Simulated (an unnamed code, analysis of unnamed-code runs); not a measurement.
# B_Si (0) in a 54-atom cell of SiC (F-43m)

One charge state (0) of a substitutional impurity in SiC (F-43m), run in a cell of 54 host atoms with 1 Si taken out and 1 B put in.

Calculated with the unnamed code; plane-wave PAW DFT, PBE; relaxation and single points of a defect supercell.

### 1. Starting point

The cell holds 54 atoms: 26 Si, 27 C and 1 B. Its edges and angles: a = 9.290 Å, b = 9.290 Å, c = 9.290 Å, α = 60.0°, β = 60.0°, γ = 60.0°. It derives from SiC (space group F-43m). Nearest the centre at fractional (0.333, 0.667, 0.667): B35 at 0.00 Å, C18 at 1.90 Å, C36 at 1.90 Å, C30 at 1.90 Å, C34 at 1.90 Å, Si25 at 3.10 Å, Si17 at 3.10 Å, Si13 at 3.10 Å.

As a file:

```xyz
54
Lattice="0.0000 6.5691 6.5691 6.5691 0.0000 6.5691 6.5691 6.5691 0.0000" Properties=species:S:1:pos:R:3 pbc="T T T"
Si    0.0000    0.0000    0.0000
C     1.0948    1.0948    1.0948
Si    2.1897    2.1897    0.0000
C     3.2845    3.2845    1.0948
Si    4.3794    4.3794    0.0000
C     5.4742    5.4742    1.0948
Si    2.1897    0.0000    2.1897
C     3.2845    1.0948    3.2845
Si    4.3794    2.1897    2.1897
C     5.4742    3.2845    3.2845
Si    6.5691    4.3794    2.1897
C     7.6639    5.4742    3.2845
Si    4.3794    0.0000    4.3794
C     5.4742    1.0948    5.4742
Si    6.5691    2.1897    4.3794
C     7.6639    3.2845    5.4742
Si    8.7588    4.3794    4.3794
C     9.8536    5.4742    5.4742
Si    0.0000    2.1897    2.1897
C     1.0948    3.2845    3.2845
Si    2.1897    4.3794    2.1897
C     3.2845    5.4742    3.2845
Si    4.3794    6.5691    2.1897
C     5.4742    7.6639    3.2845
Si    2.1897    2.1897    4.3794
C     3.2845    3.2845    5.4742
Si    4.3794    4.3794    4.3794
C     5.4742    5.4742    5.4742
Si    6.5691    6.5691    4.3794
C     7.6639    7.6639    5.4742
Si    4.3794    2.1897    6.5691
C     5.4742    3.2845    7.6639
Si    6.5691    4.3794    6.5691
C     7.6639    5.4742    7.6639
B     8.7588    6.5691    6.5691
C     9.8536    7.6639    7.6639
Si    0.0000    4.3794    4.3794
C     1.0948    5.4742    5.4742
Si    2.1897    6.5691    4.3794
C     3.2845    7.6639    5.4742
Si    4.3794    8.7588    4.3794
C     5.4742    9.8536    5.4742
Si    2.1897    4.3794    6.5691
C     3.2845    5.4742    7.6639
Si    4.3794    6.5691    6.5691
C     5.4742    7.6639    7.6639
Si    6.5691    8.7588    6.5691
C     7.6639    9.8536    7.6639
Si    4.3794    4.3794    8.7588
C     5.4742    5.4742    9.8536
Si    6.5691    6.5691    8.7588
C     7.6639    7.6639    9.8536
Si    8.7588    8.7588    8.7588
C     9.8536    9.8536    9.8536
```

Known beforehand: the electronic dielectric constant, 7.06, and the static one, 10.43, computed on the host (DFPT, PBEsol, on the r2SCAN cell), and a cell off the functional's own equilibrium shifts the ionic part.

The cell's shortest repeat is 9.3 Å.

The run is spin-polarised, with the moment locked to 1 μB.

### 2. Relaxing the atoms, PBE

Random displacements of about 0.05 Å break the site symmetry at the start, so that the relaxation can reach a distorted minimum if there is one. Forces are taken at the zone centre alone. The electron count is odd, so at least one spin is unpaired; this run locks the moment at 1 μB.

Input file q0_M1.relax_smeared/input.yaml:

```yaml
crystal:
  lattice:
    - [0.0, 2.18969493, 2.18969493]
    - [2.18969493, 0.0, 2.18969493]
    - [2.18969493, 2.18969493, 0.0]
  atoms:
    - { symbol: Si, position: [0.0, 0.0, 0.0] }
    - { symbol: C, position: [0.25, 0.25, 0.25] }
  supercell: [3, 3, 3]
  defects: [{ substitution: { at: 34, symbol: B } }]
basis:
  ecutwfc: 420
  xc_grid: 2
hamiltonian:
  xc: pbe
  pseudopotentials: { kind: paw, paw: { folder: soft_1 } }
kpoints:
  mp_grid: { grid: [1, 1, 1] }
magnetization:
  spin_polarized: true
  initial_magnetization: 1
  spin_locking: { lock_magnetization: hard }
scf:
  occupations: { method: fermi_dirac, width: 0.01 }
  max_iter: 80
output:
  forces: true
  charged_corrections: { epsilon: 7.06, static_epsilon: 10.43 }
relax:
  f_tol: 0.01
  max_steps: 80
  random_displacement: { amplitude: 0.05, seed: 4576 }
checkpoint:
  write: "../q0_M1.relax_smeared.run"
  compress: false
  write_wavefunctions: true
  write_every: 100000
```

Launch:

```sh
$ dft run input.yaml --threads 4 --pin off --max-ram 7536MiB --backend cpu --events-out ev --progress --plain --runs-dir out
```

Numbers of over 12 decimals in the logs are rounded to 6 here.

The log of the run:

```text
[... repeated set-up lines and file paths are left out, and long positions are rounded to six places ...]
Engine: dft, aarch64-unknown-linux-gnu
Pseudopotentials: kind: paw
Pseudopotential: Si, paw, valence charge 4, recommended cutoff 420 eV (normal), soft_1/Si.paw
Pseudopotential: C, paw, valence charge 4, recommended cutoff 420 eV (normal), soft_1/C.paw
Pseudopotential: B, paw, valence charge 3, recommended cutoff 420 eV (normal), soft_1/B.paw
Functional definition: PBE
  parameter kappa = 0.804
  parameter beta = 0.066725
  exchange = pbe_x(kappa = kappa, mu = beta*pi^2/3)
  correlation = pbe_c(beta = beta)
Crystal: 54 atoms, lattice volume = 566.950 Å³
Basis set: ecut = 420 eV, 11017 PW (Γ), exchange–correlation on 128×128×128 points (8 copies of the dense FFT grid, shifted against one another)
Bands: 162, of which v1, the nominal top of the filled ones, is band 108 counted from 1 (107 counted from 0)
Symmetry: 1 space group operations
k-points: 1
Non-local potential: Si, projectors of the file, l = 0: 2, l = 1: 2, l = 2: 1
Non-local potential: C, projectors of the file, l = 0: 2, l = 1: 2, l = 2: 1
Non-local potential: B, projectors of the file, l = 0: 2, l = 1: 2, l = 2: 1
PAW form: soft (Blöchl's): semilocal exchange-correlation on the pseudo side does not see the compensation charge
PAW one-centre angular grid: Si, 110 points (default); XC on 64 Gauss nodes
PAW one-centre angular grid: C, 110 points (default); XC on 64 Gauss nodes
PAW one-centre angular grid: B, 110 points (default); XC on 64 Gauss nodes
Initial density: superposition of atomic densities (chi_scale 0.1, normalization cell)
Starting moments: Σ|m| = 1 μB on 54 of 54 sites
Initial wavefunctions: pseudopotential atomic-orbital guess
Functional: x = pbe(κ = 0.804, μ = 0.219515), c = pbe(β = 0.066725)
SCF iter   1: F=—  HF=-23507.644499 eV  |F-HF|=—  |Δ(HF+E_count)|=         —  Δρ=7.69e-2 (↑7.69e-2 ↓7.56e-2)  dr2=1.64e2  dr2_m=5.18e-2  M=1.000 μB ∫|m|=1.008 μB  β_m=0.30  ethr=3.10e-3  ⟨swp⟩=6.0  Hψ=1402  notcnv=0  defer=52
preconditioner: auto → Resta (q_TF=auto, 2.321 Å⁻¹)  ε∞=4.4  [insulator: Δε(μ)=0.138 eV  Ē_g=12.406 eV  σ=0.010 eV  W_gap=1.00  n_scr=112 (ndim 8)  ℏωp=22.9 eV  f_vac=0.000  D(μ)=0.21/eV (n_scr^D=0)  ε∞_Penn≈4.4]
spin=Collinear: Resta preconditioning applied to the charge; magnetization (m = ρ↑ − ρ↓) channel mixes plain (no charge-response kernel on spin).
SCF iter   2: F=—  HF=-23471.002402 eV  |F-HF|=—  |Δ(HF+E_count)|=    3.66e1  Δρ=4.34e-2 (↑4.34e-2 ↓4.25e-2)  dr2=5.10e1  dr2_m=1.55e-2  M=1.000 μB ∫|m|=1.021 μB  β_m=0.48  ethr=3.10e-3  ⟨swp⟩=3.0  Hψ=612  notcnv=0  defer=96
SCF iter   3: F=—  HF=-23456.054562 eV  |F-HF|=—  |Δ(HF+E_count)|=    1.49e1  Δρ=1.21e-2 (↑1.21e-2 ↓1.20e-2)  dr2=2.16e0  dr2_m=1.98e-3  M=1.000 μB ∫|m|=1.072 μB  β_m=0.73  ethr=3.10e-3  ⟨swp⟩=3.0  Hψ=468  notcnv=0  defer=96
SCF iter   4: F=—  HF=-23455.882995 eV  |F-HF|=—  |Δ(HF+E_count)|=   1.72e-1  Δρ=2.46e-3 (↑2.04e-3 ↓2.46e-3)  dr2=1.39e-1  dr2_m=1.15e-3  M=1.000 μB ∫|m|=1.109 μB  β_m=0.68  ethr=1.00e-3  ⟨swp⟩=2.0  Hψ=386  notcnv=0  defer=96
SCF iter   5: F=—  HF=-23455.890069 eV  |F-HF|=—  |Δ(HF+E_count)|=   7.07e-3  Δρ=7.71e-4 (↑7.34e-4 ↓7.71e-4)  dr2=1.07e-2  dr2_m=2.98e-5  M=1.000 μB ∫|m|=1.117 μB  β_m=0.75  ethr=6.47e-5  ⟨swp⟩=2.0  Hψ=430  notcnv=0  defer=96
SCF iter   6: F=—  HF=-23455.897043 eV  |F-HF|=—  |Δ(HF+E_count)|=   6.97e-3  Δρ=2.79e-4 (↑2.62e-4 ↓2.79e-4)  dr2=1.06e-3  dr2_m=1.01e-5  M=1.000 μB ∫|m|=1.119 μB  β_m=0.88  ethr=4.96e-6  ⟨swp⟩=2.0  Hψ=435  notcnv=0  defer=96
SCF iter   7: F=—  HF=-23455.898659 eV  |F-HF|=—  |Δ(HF+E_count)|=   1.62e-3  Δρ=9.21e-5 (↑6.43e-5 ↓9.21e-5)  dr2=1.83e-4  dr2_m=3.31e-6  M=1.000 μB ∫|m|=1.120 μB  β_m=0.80  ethr=4.93e-7  ⟨swp⟩=2.0  Hψ=456  notcnv=0  defer=96
SCF iter   8: F=—  HF=-23455.898667 eV  |F-HF|=—  |Δ(HF+E_count)|=   7.29e-6  Δρ=2.80e-5 (↑1.94e-5 ↓2.80e-5)  dr2=1.47e-5  dr2_m=3.47e-7  M=1.000 μB ∫|m|=1.120 μB  β_m=0.79  ethr=8.49e-8  ⟨swp⟩=2.0  Hψ=424  notcnv=0  defer=96
SCF iter   9: F=-23455.898668 eV  HF=-23455.898669 eV  |F-HF|=1.25e-7  |Δ(HF+E_count)|=   2.00e-6  Δρ=5.78e-6 (↑5.73e-6 ↓5.78e-6)  dr2=7.55e-7  dr2_m=2.42e-9  M=1.000 μB ∫|m|=1.120 μB  ethr=1.16e-9  ⟨swp⟩=4.0  Hψ=940  notcnv=0
SCF 1 converged in 9 iterations: F = -23455.898668 eV  dr2 = 7.55e-7
  greatest PAW one-centre occupation: 0.634 electrons in one spin orbital (limit 2), on the C atom at site 41 (counted from 0), in its partial waves of l = 0
relax step   1: F+E_penalty+E_count = -23455.89866838 eV  Δ(F+E_penalty+E_count) = +0.000e0 eV  max|allowed force component| = 1.956e0 eV/Å  Δτ_max = 0.0000 Å  (9 SCF iters, dr2 threshold 2.50e-6 eV, accepted)
[... the SCF cycles and remarks between the steps are left out from here to the last step ...]
relax step   2: F+E_penalty+E_count = -23457.28400427 eV  Δ(F+E_penalty+E_count) = -1.385e0 eV  max|allowed force component| = 1.150e0 eV/Å  Δτ_max = 0.1028 Å  (6 SCF iters, dr2 threshold 1.00e-4 eV, accepted)
relax step   3: F+E_penalty+E_count = -23457.74834014 eV  Δ(F+E_penalty+E_count) = -4.643e-1 eV  max|allowed force component| = 4.634e-1 eV/Å  Δτ_max = 0.1695 Å  (7 SCF iters, dr2 threshold 8.26e-5 eV, accepted)
relax step   4: F+E_penalty+E_count = -23457.79229060 eV  Δ(F+E_penalty+E_count) = -4.395e-2 eV  max|allowed force component| = 2.361e-1 eV/Å  Δτ_max = 0.0290 Å  (6 SCF iters, dr2 threshold 3.49e-5 eV, accepted)
relax step   5: F+E_penalty+E_count = -23457.80954611 eV  Δ(F+E_penalty+E_count) = -1.726e-2 eV  max|allowed force component| = 1.862e-1 eV/Å  Δτ_max = 0.0587 Å  (7 SCF iters, dr2 threshold 9.06e-6 eV, accepted)
relax step   6: F+E_penalty+E_count = -23457.81997026 eV  Δ(F+E_penalty+E_count) = -1.042e-2 eV  max|allowed force component| = 2.056e-1 eV/Å  Δτ_max = 0.0631 Å  (6 SCF iters, dr2 threshold 9.00e-6 eV, accepted)
relax step   7: F+E_penalty+E_count = -23457.83494606 eV  Δ(F+E_penalty+E_count) = -1.498e-2 eV  max|allowed force component| = 3.379e-2 eV/Å  Δτ_max = 0.0606 Å  (5 SCF iters, dr2 threshold 2.63e-5 eV, accepted)
SCF iter   1: F=—  HF=-23457.835394 eV  |F-HF|=—  |Δ(HF+E_count)|=         —  Δρ=3.15e-4 (↑2.74e-4 ↓3.15e-4)  dr2=1.70e-3  dr2_m=1.34e-4  M=1.000 μB ∫|m|=1.124 μB  β_m=0.30  ethr=9.84e-6  ⟨swp⟩=6.0  Hψ=917  notcnv=0  defer=96
SCF iter   2: F=—  HF=-23457.835207 eV  |F-HF|=—  |Δ(HF+E_count)|=   1.87e-4  Δρ=2.16e-4 (↑1.92e-4 ↓2.16e-4)  dr2=7.53e-4  dr2_m=7.31e-5  M=1.000 μB ∫|m|=1.124 μB  β_m=0.61  ethr=7.89e-7  ⟨swp⟩=2.0  Hψ=462  notcnv=0  defer=96
SCF iter   3: F=—  HF=-23457.835143 eV  |F-HF|=—  |Δ(HF+E_count)|=   6.47e-5  Δρ=2.86e-5 (↑2.45e-5 ↓2.86e-5)  dr2=6.91e-6  dr2_m=1.56e-6  M=1.000 μB ∫|m|=1.124 μB  β_m=0.75  ethr=3.50e-7  ⟨swp⟩=2.0  Hψ=441  notcnv=0  defer=96
SCF iter   4: F=—  HF=-23457.835549 eV  |F-HF|=—  |Δ(HF+E_count)|=   4.06e-4  Δρ=8.07e-6 (↑7.97e-6 ↓8.07e-6)  dr2=9.29e-7  dr2_m=1.39e-7  M=1.000 μB ∫|m|=1.124 μB  β_m=0.79  ethr=3.22e-9  ⟨swp⟩=2.5  Hψ=444  notcnv=0  defer=96
iter 5 did not close the SCF: its close was put off for a magnetic moment that had not settled (scf_convergence_deferred on its scf_iter line)
SCF iter   5: F=-23457.835549 eV  HF=-23457.835549 eV  |F-HF|=2.23e-9  |Δ(HF+E_count)|=   2.43e-7  Δρ=1.81e-6 (↑1.81e-6 ↓1.68e-6)  dr2=4.96e-8  dr2_m=5.79e-9  M=1.000 μB ∫|m|=1.124 μB  β_m=0.88  ethr=4.65e-11  ⟨swp⟩=3.0  Hψ=1139  notcnv=0
SCF iter   6: F=-23457.835549 eV  HF=-23457.835549 eV  |F-HF|=1.75e-10  |Δ(HF+E_count)|=   1.33e-8  Δρ=5.17e-7 (↑5.17e-7 ↓4.86e-7)  dr2=4.59e-9  dr2_m=3.15e-10  M=1.000 μB ∫|m|=1.124 μB  ethr=2.31e-11  ⟨swp⟩=2.0  Hψ=933  notcnv=0
SCF 8 converged in 6 iterations: F = -23457.835549 eV  dr2 = 4.59e-9
relax step   8: F+E_penalty+E_count = -23457.83554904 eV  Δ(F+E_penalty+E_count) = -6.030e-4 eV  max|allowed force component| = 8.340e-3 eV/Å  Δτ_max = 0.0099 Å  (6 SCF iters, accepted)
NSCF: frozen V_eff on 1 k-points
the band table was solved once a step of the walk had ended and its energy, with any forces and stress, was formed, with the checks that follow a solve (1710 applications of the Hamiltonian). They found nothing against the state; [...]
SCF converged after 6 iterations
Stability checked in part: among states of this total moment the steps that led to this state did not find it unstable. No probe was made; neither looks for a lower state of another moment (fixed_total_moment; see scf.lower_state_search)
Magnetization: 1.0000 μB (108.0000 up, 107.0000 down)
Absolute magnetization: 1.1272 μB (∫|ρ↑−ρ↓|, with the PAW one-centre terms)
Spin contamination: 0.0039 ħ² per cell (⟨S²⟩ above its minimum at these occupations)
Per-site moments (μB) at R_I (Å): [(2.472264268626874e-5, 0.781485), (-1.8053079403303287e-5, 0.781928), (2.475629192720632e-5, 0.781493), [... 51 left out ...]
Free energy (F): -23457.835549 eV
Harris-Foulkes:  -23457.835549 eV  (|F-HF|=1.75e-10)
Internal energy: -23457.835549 eV  (E = F + TS)
E sigma→0 (E₀):  -23457.835549 eV
Fermi energy:    9.909068 (↑ 10.528907, ↓ 9.790922) eV
--- Per-component energies (eV) ---
  E_band       = 742.031726
  E_kinetic    = 3616.927091
  E_local      = -2684.444308  (includes V_loc(G=0)·N_el)
  E_nonlocal   = 1187.544167
  E_hartree    = 894.093794
  E_xc         = -2816.034599
  E_vxc        = -2908.505074  (∫ρ·V_xc dr)
  E_paw        = -16083.518419  (= ΣΔE_a)
  E_vpaw       = -257.679348  (= ΣTr[D̂ρ^β])
  E_aug_tail   = 0.001374  (compensation charges beyond the density's cutoff)
  E_ewald      = -7572.404649
  E_smearing   = -0.000000  (= −TS)
  E_closure    = 0.000000  (closes the sum)
  Σ components = -23457.835549   (vs F -23457.835549, Δ=0.00e0)
--- Forces (eV/Å), atoms counted from 1 ---
  atom   1  Si     0.00206256     0.00410958    -0.00301388
  atom   2  C     -0.00137476     0.00164910     0.00504993
  [... 15 atoms left out ...]
  atom  18  C      0.00083983    -0.00201678     0.00300437
  [... 4 atoms left out ...]
  atom  23  Si    -0.00082617     0.00178991    -0.00170236
  [... 1 atom left out ...]
  atom  25  Si     0.00629245    -0.00539580     0.00578276
  [... 4 atoms left out ...]
  atom  30  C     -0.00292452     0.00235092    -0.00271793
  atom  31  Si    -0.00383055    -0.00097305    -0.00482378
  [... 2 atoms left out ...]
  atom  34  C      0.00470523    -0.00112137     0.00135866
  atom  35  B      0.00533677    -0.00312516     0.00363595
  atom  36  C     -0.00188108    -0.00506280     0.00018618
  [... 10 atoms left out ...]
  atom  47  Si     0.00556765    -0.00407327     0.00612555
  [... 5 atoms left out ...]
  atom  53  Si    -0.00476373     0.00002242    -0.00437783
  [... 1 atom left out ...]
  max |Σ_I F_I| component: 1.80e-5 eV/Å
--- Band table (eV) ---
  k-point 0 ↑: bands = ["-6.0473", "-4.1047", "-4.0797", "-4.0268", [... 154 left out ...] "17.1295", "17.1297", "18.1106", "18.1498"]
  k-point 0 ↓: bands = ["-6.0265", "-4.0773", "-4.0445", "-4.0159", [... 154 left out ...] "17.1564", "17.1567", "18.1162", "18.1670"]
--- Relaxed structure (8 steps of the walk, 8 accepted, 0 SCFs on fresh bases) ---
  F+E_penalty+E_count = -23457.83554904 eV   max|allowed force component| = 8.340e-3 eV/Å
  atoms:
    - { symbol: Si, position: [9.71944486531533e-5, 0.001071, -0.000563] }
    - { symbol: C, position: [0.083897, 0.083699, 0.082994] }
    [... 15 atoms left out ...]
    - { symbol: C, position: [0.102544, 0.746903, 0.742079] }
    [... 4 atoms left out ...]
    - { symbol: Si, position: [0.332216, -0.000253, 0.665085] }
    [... 1 atom left out ...]
    - { symbol: Si, position: [0.333874, 0.329765, 0.003208] }
    [... 4 atoms left out ...]
    - { symbol: C, position: [0.428863, 0.381286, 0.761725] }
    - { symbol: Si, position: [0.331956, 0.667178, -0.003911] }
    [... 2 atoms left out ...]
    - { symbol: C, position: [0.409224, 0.746896, 0.435391] }
    - { symbol: B, position: [0.317594, 0.715119, 0.650437] }
    - { symbol: C, position: [0.409215, 0.746923, 0.742085] }
    [... 10 atoms left out ...]
    - { symbol: Si, position: [0.670343, 0.329776, 0.666734] }
    [... 5 atoms left out ...]
    - { symbol: Si, position: [0.663228, 0.667182, 0.664818] }
    [... 1 atom left out ...]
```

Run time: 30 s. Hardware: 4 threads of Arm Neoverse V2, shared host; peak memory 0.88 GiB.

The steps of the relaxation:

```tsv
step	energy less that of the first step (eV)	largest force component (eV/Å)
1	0.0000	1.9556
2	-1.3853	1.1499
3	-1.8497	0.4634
4	-1.8936	0.2361
5	-1.9109	0.1862
6	-1.9213	0.2056
7	-1.9363	0.0338
8	-1.9369	0.0083
```

The atoms that moved most (Å, from the sites as typed, ahead of the random displacement, the mean shift of all atoms taken out):

```tsv
atom	dx	dy	dz	length
B35	0.213	-0.213	0.213	0.369
C30	-0.154	0.154	-0.154	0.267
C18	-0.071	0.071	0.104	0.145
C34	0.104	0.071	-0.071	0.145
C36	-0.071	-0.104	-0.071	0.144
C20	-0.014	0.035	-0.035	0.051
C42	-0.035	0.035	-0.014	0.051
C24	-0.035	0.014	-0.035	0.051
```

The largest force component ends at 0.0083 eV/Å, within the tolerance of 0.01 eV/Å. The energy fell by 1.94 eV, counted from the randomly displaced start.

Neighbours of B35 at the end:

```tsv
atom	distance (Å)
C34	1.662
C18	1.663
C36	1.663
C30	2.532
Si21	2.787
Si23	2.787
Si5	2.787
Si51	3.077
Si53	3.077
Si17	3.077
Si31	3.077
Si33	3.077
Si13	3.077
```

(Continued in part 2 of 2.)

[Logs are printed without paths, hosts, clocks, repeated set-up lines and the standing remarks that a program may print on its own settings, such as how far it seeks lower states.]

[Hosts, paths, dates, database ids (printed as entryN), source tags and the programs' standing remarks are cut or masked in the printed files.]

[A defect's name tells the site on which it was built; relaxed atoms can leave that site.]

[For some hosts the program warned that the k-mesh of the response run may be too coarse for force constants and the static dielectric constant; such warnings are not shown here.]
